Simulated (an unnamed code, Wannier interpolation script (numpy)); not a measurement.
# ZrIr: Hall response under strain

How sensitive is the Hall response of ZrIr to the lattice?

Program: the unnamed code. Level of theory: LDA, plane waves, spinors with spin–orbit coupling; Wannier interpolation. Results are calculated unless marked as measured.

## 1. The structure

The structure is cubic, space group Pm-3m (No. 221). The conventional cell has a = 3.318 Å, b = 3.318 Å, c = 3.318 Å, α = 90.00°, β = 90.00°, γ = 90.00°. Nearest to Zr lie 8 Ir at 2.87 Å. Nearest to Ir lie 8 Zr at 2.87 Å. Farther neighbours are not listed.

The cell is taken from the Crystallography Open Database. 

## 2. The state with spin–orbit coupling, the unnamed code

A spin Hall current needs spin–orbit coupling here, so the states are spinors from the start. The run fixes the density and the energy scale for the windows of the Wannier step. A path through the zone is solved too, as a test for the model.

File input.yaml:

```yaml
crystal:
  lattice:
    - [3.318, 0.0, 0.0]
    - [0.0, 3.318, 0.0]
    - [0.0, 0.0, 3.318]
  atoms:
    - { symbol: Zr, position: [0.5, 0.5, 0.5] }
    - { symbol: Ir, position: [0.0, 0.0, 0.0] }
kpoints:
  mp_grid: { grid: [6, 6, 6] }
  band_path:
    path:
      - [0.0, 0.0, 0.0]
      - [0.0, 0.5, 0.0]
      - [0.5, 0.5, 0.0]
      - [0.0, 0.0, 0.0]
      - [0.5, 0.5, 0.5]
      - [0.0, 0.5, 0.0]
    npoints: 15
scf:
  occupations: { method: fermi_dirac, width: 0.05 }
  n_extra_bands: 25
  max_iter: 120
hamiltonian:
  xc: lda
magnetization:
  noncollinear: true
  spin_orbit: true
output:
  write_bands: true
  eigenvalues: true
checkpoint:
  write: ck
```

Command:

```bash
dft run input.yaml --threads 2 --pin off --max-ram 5120MiB --backend cpu --events-out ev --progress --plain --runs-dir out
```

Numbers of over 12 decimals in the logs are rounded to 6 here.

The program printed:

```text
scf.n_extra_bands = 25 over 29 filled bands (N_el = 29.0): the run solves 54 bands
Engine: dft, aarch64-unknown-linux-gnu
Pseudopotentials: kind: paw_fr
Pseudopotential: Zr, paw_fr, valence charge 12, recommended cutoff 420 eV (normal), Zr.paw#standard-fr
Pseudopotential: Ir, paw_fr, valence charge 17, recommended cutoff 420 eV (normal), Ir.paw#standard-fr
Functional definition: SPW92
[...]
k-point 0: bands = [... 25 lower, 16.1970, 16.8178, 16.8178, 20.0839, 20.0839, 20.0839, 20.0839, 22.8778, ... 21 higher]
  k-point 1: bands = [... 25 lower, 16.2635, 16.8531, 16.8531, 19.5022, 19.5022, 20.2297, 20.2297, 21.3085, ... 21 higher]
  k-point 2: bands = [... 25 lower, 16.3708, 17.0659, 17.0659, 18.2473, 18.2473, 19.5023, 19.5023, 19.9410, ... 21 higher]
  k-point 19: bands = [... 25 lower, 16.5574, 16.5574, 16.5574, 18.2470, 18.2470, 18.2470, 18.2470, 21.4423, ... 21 higher]
[key lines of the parts left out:]
SCF converged after 8 iterations
Magnetization: |M| = 0.0000 μB,  M = (+0.0000, +0.0000, +0.0000) μB
Free energy (F): -15773.767675 eV
Fermi energy:    18.605967 eV
```

It took 22 s on 2 threads of Arm Neoverse N1, shared host; peak memory 0.46 GiB.

This step gave:

```
Fermi energy : 18.61 eV
```

The run, held to time reversal, converged; its Fermi energy lies at 18.61 eV on this program's zero.

## 3. Wannier functions

The dense sums are done on a tight-binding model made from this coarse mesh. The frozen window covers the Fermi energy, where the model has to be best; the outer window reaches high to give the trial orbitals states to project on.

Trial orbitals: Zr 5s, Zr 5p, Zr 4d, Ir 6s, Ir 6p and Ir 5d (36 spinor functions). The windows are counted from the Fermi energy of the run before: outer to 35.9 eV above it, frozen to 3.0 eV.

input.yaml, the sections that differ from step 2:

```yaml
kpoints:
  mp_grid: { grid: [6, 6, 6] }
checkpoint:
  read: ck
output:
  wannier:
    kmesh: [4, 4, 4]
    projections:
      - { species: Zr, l: s, shell: 5 }
      - { species: Zr, l: p, shell: 5 }
      - { species: Zr, l: d, shell: 4 }
      - { species: Ir, l: s, shell: 6 }
      - { species: Ir, l: p, shell: 6 }
      - { species: Ir, l: d, shell: 5 }
    seedname: w
    disentanglement: { window: [10.47, 54.48], frozen_window: [10.47, 21.61] }
# crystal, scf, hamiltonian, magnetization: as in step 2
```

The program printed:

```text
Zr: the file doesn't list 5p, so it is added from the neutral free atom; the dataset's partial waves leave at most 3.6e-4 of an orbital's norm unspanned inside its sphere
Ir: the file doesn't list 6p, so it is added from the neutral free atom; the dataset's partial waves leave at most 2.8e-2 of an orbital's norm unspanned inside its sphere
[...]
Crystal: 2 atoms, lattice volume = 36.528 Å³
[...]
k-point 0: bands = [... 25 lower, 16.1970, 16.8178, 16.8178, 20.0839, 20.0839, 20.0839, 20.0839, 22.8778, ... 21 higher]
  k-point 1: bands = [... 25 lower, 16.2635, 16.8531, 16.8531, 19.5022, 19.5022, 20.2297, 20.2297, 21.3085, ... 21 higher]
  k-point 2: bands = [... 25 lower, 16.3708, 17.0659, 17.0659, 18.2473, 18.2473, 19.5023, 19.5023, 19.9410, ... 21 higher]
  k-point 19: bands = [... 25 lower, 16.5574, 16.5574, 16.5574, 18.2469, 18.2469, 18.2469, 18.2469, 21.4423, ... 21 higher]
[key lines of the parts left out:]
SCF converged after 3 iterations
Magnetization: |M| = 0.0000 μB,  M = (+0.0000, +0.0000, +0.0000) μB
Free energy (F): -15773.767675 eV
Fermi energy:    18.605954 eV
```

Wall time 47 s (2 threads); peak memory 0.7 GiB; 90 s of CPU time.

The run warns that some states missed the solver's threshold; the test on the path below shows whether that reached the model.

The run wrote the overlaps, projections and energies for the next step.

## 4. Interpolation on dense meshes

The spin Berry curvature peaks sharply where spin–orbit coupling splits states near the Fermi energy, so the sum is repeated on finer meshes, and a temperature smooths the occupation step.

A script picks the subspace from the projections, lowers the spread by a short descent, and takes spin and orbital operators from the orthonormalised projections. Pairs of states closer than 0.02 eV are damped in the spin and orbital sums (the key broadening serves the optics alone). Meshes are rounded to multiples of the Wannier mesh, and the results are averaged over the point group, which imposes its zeros and equalities. The tops of the windows are set anew from the energies on the Wannier mesh. 

File berry.in:

```
seed = w
model = projections
fermi_energy = 18.60597
temperature = 300
threads = 2
electrons = 13
meshes = 20 20 20  44 44 44  64 64 64
reduce_mesh = true
outer_window = 10.47 53.32
frozen_window = 10.47 21.61
subspace_iterations = 15
spread_steps = 150
start = atomic
broadening = 0.2
bands_file = bands.tsv
path = 0 0 0  0 0.5 0  0.5 0.5 0  0 0 0  0.5 0.5 0.5  0 0.5 0
check_window = 1.5
```

Command:

```bash
python berry.py berry.in
```

The program printed:

```text
Wannier interpolation of Berry-phase quantities

 bands 88, functions 36, k-points 64 (4 4 4), neighbours 6
 states in the outer window: 62 to 70; frozen: 16 to 22
 subspace: Omega_I = 34.8638 A^2 after 15 iterations; least singular value of the projections 5.87e-02; spread descent 42 steps; share on the trial orbitals 0.9859
 total spread 56.1048 A^2
   n      centre (A)                     spread (A^2)
   1    1.6590    1.6590    1.6590     1.8233
   2    1.6590    1.6590    1.6590     1.8233
   3    1.6590    1.6590    1.6590     2.4113
   4    1.6590    1.6590    1.6590     2.4113
   5    1.6590    1.6590    1.6590     2.4119
   6    1.6590    1.6590    1.6590     2.4119
[...]
sums are averaged over 96 operations of the point group (48 with time reversal)
 Fermi level of the model for 13 electrons at 300 K: 18.7567 eV (+151 meV from the typed one)

 bands on the path within 1.5 eV of the Fermi level: miss against the run's own, r.m.s. 19.0 meV, largest 79 meV (852 levels)
 model ready after 16 s

 anomalous Hall conductivity at the Fermi level (S/cm)
   mesh            T = 0: yz          zx          xy    |  T: yz          zx          xy       seconds   points summed
   20   20   20          0.0         0.0         0.0  |         0.0         0.0         0.0      20.2      8000
   44   44   44          0.0         0.0         0.0  |         0.0         0.0         0.0       9.3      3584
   64   64   64          0.0         0.0         0.0  |         0.0         0.0         0.0      26.4     10560
 mesh 20 20 20: spin Hall z:xy x:yz y:zx     590.1     590.1     590.1; orbital    2249.6    2249.6    2249.6; Nernst   0.000   0.000   0.000
 mesh 44 44 44: spin Hall z:xy x:yz y:zx     600.6     600.6     600.6; orbital    2242.9    2242.9    2242.9; Nernst   0.000   0.000   0.000
 mesh 64 64 64: spin Hall z:xy x:yz y:zx     601.4     601.4     601.4; orbital    2240.7    2240.7    2240.7; Nernst   0.000   0.000   0.000
 largest part removed by the averaging on the shifted mesh 20 20 20 (noise of model and mesh): ahc 0, shc 21, ohc 26

 at the Fermi level, T = 300 K: states below 13.002, density of states 1.978 /eV a cell
[...]
plasma energies xx yy zz (eV):    6.573    6.573    6.573
[...]
spin Hall conductivity ((hbar/e) S/cm); rows current, columns field
   x         0.0        0.0        0.0
             0.0        0.0      601.4
             0.0     -601.4        0.0
   y         0.0        0.0     -601.4
             0.0        0.0        0.0
           601.4        0.0        0.0
   z         0.0      601.4        0.0
          -601.4        0.0        0.0
             0.0        0.0        0.0
 orbital (atom-centred) Hall conductivity ((hbar/e) S/cm); rows current, columns field
   x         0.0        0.0        0.0
             0.0        0.0     2240.7
             0.0    -2240.7        0.0
   y         0.0        0.0    -2240.7
             0.0        0.0        0.0
          2240.7        0.0        0.0
   z         0.0     2240.7        0.0
         -2240.7        0.0        0.0
             0.0        0.0        0.0
[...]
done after 72 s
```

Elapsed: 72 s, on 2 threads; peak memory 0.34 GiB; 2.2 min of CPU time.

Counting electrons on the dense mesh moves the Fermi energy by +151 meV from the typed one; the mesh and smearing of the self-consistent run and the miss of the model all enter. All sums of the script use the moved value.

The model follows the run's bands within 1.5 eV of the Fermi energy to 19 meV r.m.s. and 79 meV at worst, inside the 50 and 400 meV that were set as limits.

On the meshes from coarse to fine the spin Hall component z:xy at 300 K reads 590, 601 and 601 (hbar/e) S/cm. The last step changes it by under 1 %, so at the Fermi energy the sum has settled for this model.

T = 300 K, mesh [64, 64, 64]. Table of spin Hall conductivity, z:xy = x:yz = y:zx by shift of the Fermi energy, zero at the neutral filling:

```csv
shift of the Fermi energy (eV),"spin Hall conductivity, z:xy = x:yz = y:zx ((hbar/e) S/cm)"
-1.50,329
-1.40,317
-1.30,311
-1.20,311
-1.10,320
-1.00,343
-0.90,390
-0.80,476
-0.65,785
-0.55,1147
-0.45,1202
-0.35,985
-0.25,824
-0.15,714
-0.05,628
0.00,601
0.05,580
0.15,557
0.25,546
0.35,534
0.45,522
0.55,502
0.65,456
0.80,378
0.90,419
1.00,508
1.10,659
1.20,835
1.30,918
1.40,676
1.50,439
```

## 5. SCF on spinors, the unnamed code

The cell is changed (volume strain -0.060, counted from the unstrained cell), and the chain is run anew.

The cell differs from the one that the last finished run ended in (a 3.318 → 3.250 Å, b 3.318 → 3.250 Å, c 3.318 → 3.250 Å).

input.yaml, the sections that differ from step 3:

```yaml
crystal:
  lattice:
    - [3.25026671, 0.0, 0.0]
    - [0.0, 3.25026671, 0.0]
    - [0.0, 0.0, 3.25026671]
  atoms:
    - { symbol: Zr, position: [0.5, 0.5, 0.5] }
    - { symbol: Ir, position: [0.0, 0.0, 0.0] }
kpoints:
  mp_grid: { grid: [7, 7, 7] }
  band_path:
    path:
      - [0.0, 0.0, 0.0]
      - [0.0, 0.5, 0.0]
      - [0.5, 0.5, 0.0]
      - [0.0, 0.0, 0.0]
      - [0.5, 0.5, 0.5]
      - [0.0, 0.5, 0.0]
    npoints: 15
output:
  write_bands: true
  eigenvalues: true
checkpoint:
  write: ck
# scf, hamiltonian, magnetization: as in step 3
```

Command:

```bash
dft run input.yaml --threads 2 --pin off --max-ram 5120MiB --backend cpu --events-out ev --progress --plain --runs-dir out
```

The program printed:

```text
[...]
Crystal: 2 atoms, lattice volume = 34.337 Å³
Basis set: ecut = 420 eV, 691 PW (Γ)
Bands: 54, of which v1, the nominal top of the filled ones, is band 29 counted from 1 (28 counted from 0)
Symmetry: 48 space group operations + 48 with time reversal
[...]
k-points: 20 of 343
Projection manifold: j_resolved (fully-relativistic pseudo-atomic orbitals)
[...]
k-point 0: bands = [... 25 lower, 17.4039, 18.0323, 18.0323, 21.6191, 21.6191, 21.6191, 21.6191, 24.7103, ... 21 higher]
  k-point 1: bands = [... 25 lower, 17.4580, 18.0562, 18.0562, 21.1264, 21.1264, 21.7631, 21.7631, 23.2491, ... 21 higher]
  k-point 2: bands = [... 25 lower, 17.5501, 18.2171, 18.2171, 19.9893, 19.9893, 21.3921, 21.3921, 21.8641, ... 21 higher]
  k-point 19: bands = [... 25 lower, 17.5963, 17.6612, 17.6612, 19.7954, 19.7954, 19.9343, 19.9343, 24.0714, ... 21 higher]
[key lines of the parts left out:]
SCF converged after 11 iterations
Magnetization: |M| = 0.0000 μB,  M = (+0.0000, +0.0000, +0.0000) μB
Free energy (F): -15773.787413 eV
Fermi energy:    20.180868 eV
```

Wall time 22 s (2 threads); peak memory 0.45 GiB; 44 s of CPU time.

Read from the output:

```
Fermi energy : 20.18 eV
```

The run, held to time reversal, converged; its Fermi energy lies at 20.18 eV on this program's zero.

## 6. Wannier functions

The Wannier step is made anew for this run.

Trial orbitals: Zr 5s, Zr 5p, Zr 4d, Ir 6s, Ir 6p and Ir 5d (36 spinor functions). The windows are counted from the Fermi energy of the run before: outer to 37.4 eV above it, frozen to 3.0 eV.

input.yaml, the sections that differ from step 5:

```yaml
kpoints:
  mp_grid: { grid: [7, 7, 7] }
checkpoint:
  read: ck
output:
  wannier:
    kmesh: [4, 4, 4]
    projections:
      - { species: Zr, l: s, shell: 5 }
      - { species: Zr, l: p, shell: 5 }
      - { species: Zr, l: d, shell: 4 }
      - { species: Ir, l: s, shell: 6 }
      - { species: Ir, l: p, shell: 6 }
      - { species: Ir, l: d, shell: 5 }
    seedname: w
    disentanglement: { window: [11.58, 57.56], frozen_window: [11.58, 23.18] }
# crystal, scf, hamiltonian, magnetization: as in step 5
```

The program printed:

```text
[...]
Crystal: 2 atoms, lattice volume = 34.337 Å³
Basis set: ecut = 420 eV, 691 PW (Γ)
Bands: 54, of which v1, the nominal top of the filled ones, is band 29 counted from 1 (28 counted from 0)
Symmetry: 48 space group operations + 48 with time reversal
[...]
k-points: 20 of 343
Projection manifold: j_resolved (fully-relativistic pseudo-atomic orbitals)
[...]
k-point 0: bands = [... 25 lower, 17.4039, 18.0323, 18.0323, 21.6191, 21.6191, 21.6191, 21.6191, 24.7103, ... 21 higher]
  k-point 1: bands = [... 25 lower, 17.4580, 18.0562, 18.0562, 21.1264, 21.1264, 21.7631, 21.7631, 23.2491, ... 21 higher]
  k-point 2: bands = [... 25 lower, 17.5501, 18.2171, 18.2171, 19.9893, 19.9893, 21.3921, 21.3921, 21.8641, ... 21 higher]
  k-point 19: bands = [... 25 lower, 17.5963, 17.6612, 17.6612, 19.7954, 19.7954, 19.9343, 19.9343, 24.0714, ... 21 higher]
[key lines of the parts left out:]
SCF converged after 3 iterations
Magnetization: |M| = 0.0000 μB,  M = (+0.0000, +0.0000, +0.0000) μB
Free energy (F): -15773.787413 eV
Fermi energy:    20.180870 eV
```

The job ended after 45 s (2 threads; peak memory 0.68 GiB).

The run warns that some states missed the solver's threshold; the test on the path below shows whether that reached the model.

The run wrote the overlaps, projections and energies for the next step.

## 7. Interpolation on dense meshes

The script again builds its own model from the overlaps and sums it.

File berry.in:

```
seed = w
model = projections
fermi_energy = 20.18087
temperature = 300
threads = 2
electrons = 13
meshes = 20 20 20  44 44 44  64 64 64
reduce_mesh = true
outer_window = 11.58 56.63
frozen_window = 11.58 23.18
subspace_iterations = 15
spread_steps = 150
start = atomic
l_leaves_out = 2 5  # p shells of the metals
broadening = 0.1
bands_file = bands.tsv
path = 0 0 0  0 0.5 0  0.5 0.5 0  0 0 0  0.5 0.5 0.5  0 0.5 0
check_window = 1.5
```

Command:

```bash
python berry.py berry.in
```

The program printed:

```text
Wannier interpolation of Berry-phase quantities

 bands 88, functions 36, k-points 64 (4 4 4), neighbours 6
 states in the outer window: 62 to 70; frozen: 16 to 22
 subspace: Omega_I = 34.1768 A^2 after 15 iterations; least singular value of the projections 5.22e-02; spread descent 41 steps; share on the trial orbitals 0.9851
 total spread 54.8226 A^2
   n      centre (A)                     spread (A^2)
   1    1.6251    1.6251    1.6251     1.8240
   2    1.6251    1.6251    1.6251     1.8240
   3    1.6251    1.6251    1.6251     2.3436
   4    1.6251    1.6251    1.6252     2.3436
   5    1.6251    1.6251    1.6251     2.3436
   6    1.6251    1.6251    1.6251     2.3436
[...]
sums are averaged over 96 operations of the point group (48 with time reversal)
 Fermi level of the model for 13 electrons at 300 K: 20.1922 eV (+11 meV from the typed one)

 bands on the path within 1.5 eV of the Fermi level: miss against the run's own, r.m.s. 22.5 meV, largest 97 meV (786 levels)
 model ready after 16 s

 anomalous Hall conductivity at the Fermi level (S/cm)
   mesh            T = 0: yz          zx          xy    |  T: yz          zx          xy       seconds   points summed
   20   20   20          0.0         0.0         0.0  |         0.0         0.0         0.0      20.5      8000
   44   44   44          0.0         0.0         0.0  |         0.0         0.0         0.0       9.3      3584
   64   64   64          0.0         0.0         0.0  |         0.0         0.0         0.0      26.9     10560
 mesh 20 20 20: spin Hall z:xy x:yz y:zx     576.2     576.2     576.2; orbital    1975.2    1975.2    1975.2; Nernst   0.000   0.000   0.000
 mesh 44 44 44: spin Hall z:xy x:yz y:zx     586.9     586.9     586.9; orbital    1969.7    1969.7    1969.7; Nernst   0.000   0.000   0.000
 mesh 64 64 64: spin Hall z:xy x:yz y:zx     589.0     589.0     589.0; orbital    1966.7    1966.7    1966.7; Nernst   0.000   0.000   0.000
 largest part removed by the averaging on the shifted mesh 20 20 20 (noise of model and mesh): ahc 0, shc 12, ohc 36

 at the Fermi level, T = 300 K: states below 13.003, density of states 1.815 /eV a cell
[...]
plasma energies xx yy zz (eV):    7.082    7.082    7.082
[...]
spin Hall conductivity ((hbar/e) S/cm); rows current, columns field
   x         0.0        0.0        0.0
             0.0        0.0      589.0
             0.0     -589.0        0.0
   y         0.0        0.0     -589.0
             0.0        0.0        0.0
           589.0        0.0        0.0
   z         0.0      589.0        0.0
          -589.0        0.0        0.0
             0.0        0.0        0.0
 orbital (atom-centred) Hall conductivity ((hbar/e) S/cm); rows current, columns field
   x         0.0        0.0        0.0
             0.0        0.0     1966.7
             0.0    -1966.7        0.0
   y         0.0        0.0    -1966.7
             0.0        0.0        0.0
          1966.7        0.0        0.0
   z         0.0     1966.7        0.0
         -1966.7        0.0        0.0
             0.0        0.0        0.0
[...]
done after 73 s
```

The job ended after 73 s (2 threads; peak memory 0.34 GiB; 2.2 min of CPU time).

The model follows the run's bands within 1.5 eV of the Fermi energy to 22 meV r.m.s. and 97 meV at worst, inside the 50 and 400 meV that were set as limits.

On the meshes from coarse to fine the spin Hall component z:xy at 300 K reads 576, 587 and 589 (hbar/e) S/cm. The last step changes it by under 1 %, so at the Fermi energy the sum has settled for this model.

## 8. SCF on spinors, the unnamed code

The cell is changed (axial strain +0.040, counted from the unstrained cell), and the chain is run anew.

The cell differs from the one that the last finished run ended in (c 3.250 → 3.451 Å; other edges change by under 0.2 %).

input.yaml, the sections that differ from step 6:

```yaml
crystal:
  lattice:
    - [3.25356668, 0.0, 0.0]
    - [0.0, 3.25356668, 0.0]
    - [0.0, 0.0, 3.45072]
  atoms:
    - { symbol: Zr, position: [0.5, 0.5, 0.5] }
    - { symbol: Ir, position: [0.0, 0.0, 0.0] }
kpoints:
  mp_grid: { grid: [7, 7, 6] }
  band_path:
    path:
      - [0.0, 0.0, 0.0]
      - [0.0, 0.5, 0.0]
      - [0.5, 0.5, 0.0]
      - [0.0, 0.0, 0.0]
      - [0.0, 0.0, 0.5]
      - [0.0, 0.5, 0.5]
    npoints: 15
output:
  write_bands: true
  eigenvalues: true
checkpoint:
  write: ck
# scf, hamiltonian, magnetization: as in step 6
```

Command:

```bash
dft run input.yaml --threads 2 --pin off --max-ram 5120MiB --backend cpu --events-out ev --progress --plain --runs-dir out
```

The program printed:

```text
[...]
Crystal: 2 atoms, lattice volume = 36.528 Å³
Basis set: ecut = 420 eV, 723 PW (Γ)
Bands: 54, of which v1, the nominal top of the filled ones, is band 29 counted from 1 (28 counted from 0)
Symmetry: 16 space group operations + 16 with time reversal
[...]
k-points: 40 of 294
Projection manifold: j_resolved (fully-relativistic pseudo-atomic orbitals)
[...]
k-point 0: bands = [... 25 lower, 16.2242, 16.8483, 16.8483, 19.7163, 19.7163, 20.3997, 20.3997, 22.9328, ... 21 higher]
  k-point 1: bands = [... 25 lower, 16.2747, 16.9377, 16.9377, 19.1777, 19.1777, 20.3251, 20.3251, 21.5633, ... 21 higher]
  k-point 2: bands = [... 25 lower, 16.4161, 17.1683, 17.1683, 18.0404, 18.0404, 19.2076, 19.2076, 20.1241, ... 21 higher]
  k-point 39: bands = [... 25 lower, 16.3394, 16.5574, 16.5574, 17.9641, 17.9641, 18.5367, 18.5367, 22.1637, ... 21 higher]
[key lines of the parts left out:]
SCF converged after 7 iterations
Magnetization: |M| = 0.0000 μB,  M = (+0.0000, +0.0000, +0.0000) μB
Free energy (F): -15773.738737 eV
Fermi energy:    18.802022 eV
```

It took 26 s on 2 threads; peak memory 0.5 GiB; 52 s of CPU time.

This step gave:

```yaml
fermi_energy: 18.80 eV
```

The run, held to time reversal, converged; its Fermi energy lies at 18.80 eV on this program's zero.

(Continued in part 2 of 2.)

[Logs and program files are shortened in this print: banners, set-up blocks, solver, clock and traceback lines can be left out without a mark of their own.]

[Logs are printed without paths, hosts, clocks, repeated set-up lines and the standing remarks that a program may print on its own settings, such as how far it seeks lower states.]

[Hosts, paths, dates, database ids (printed as entryN), source tags and the programs' standing remarks are cut or masked in the printed files.]

[Where a cell is said to come from a database of computed structures, the database is the Materials Project.]

[Lattice constants of own cells that a recipe calls measured were typed without a cited source.]
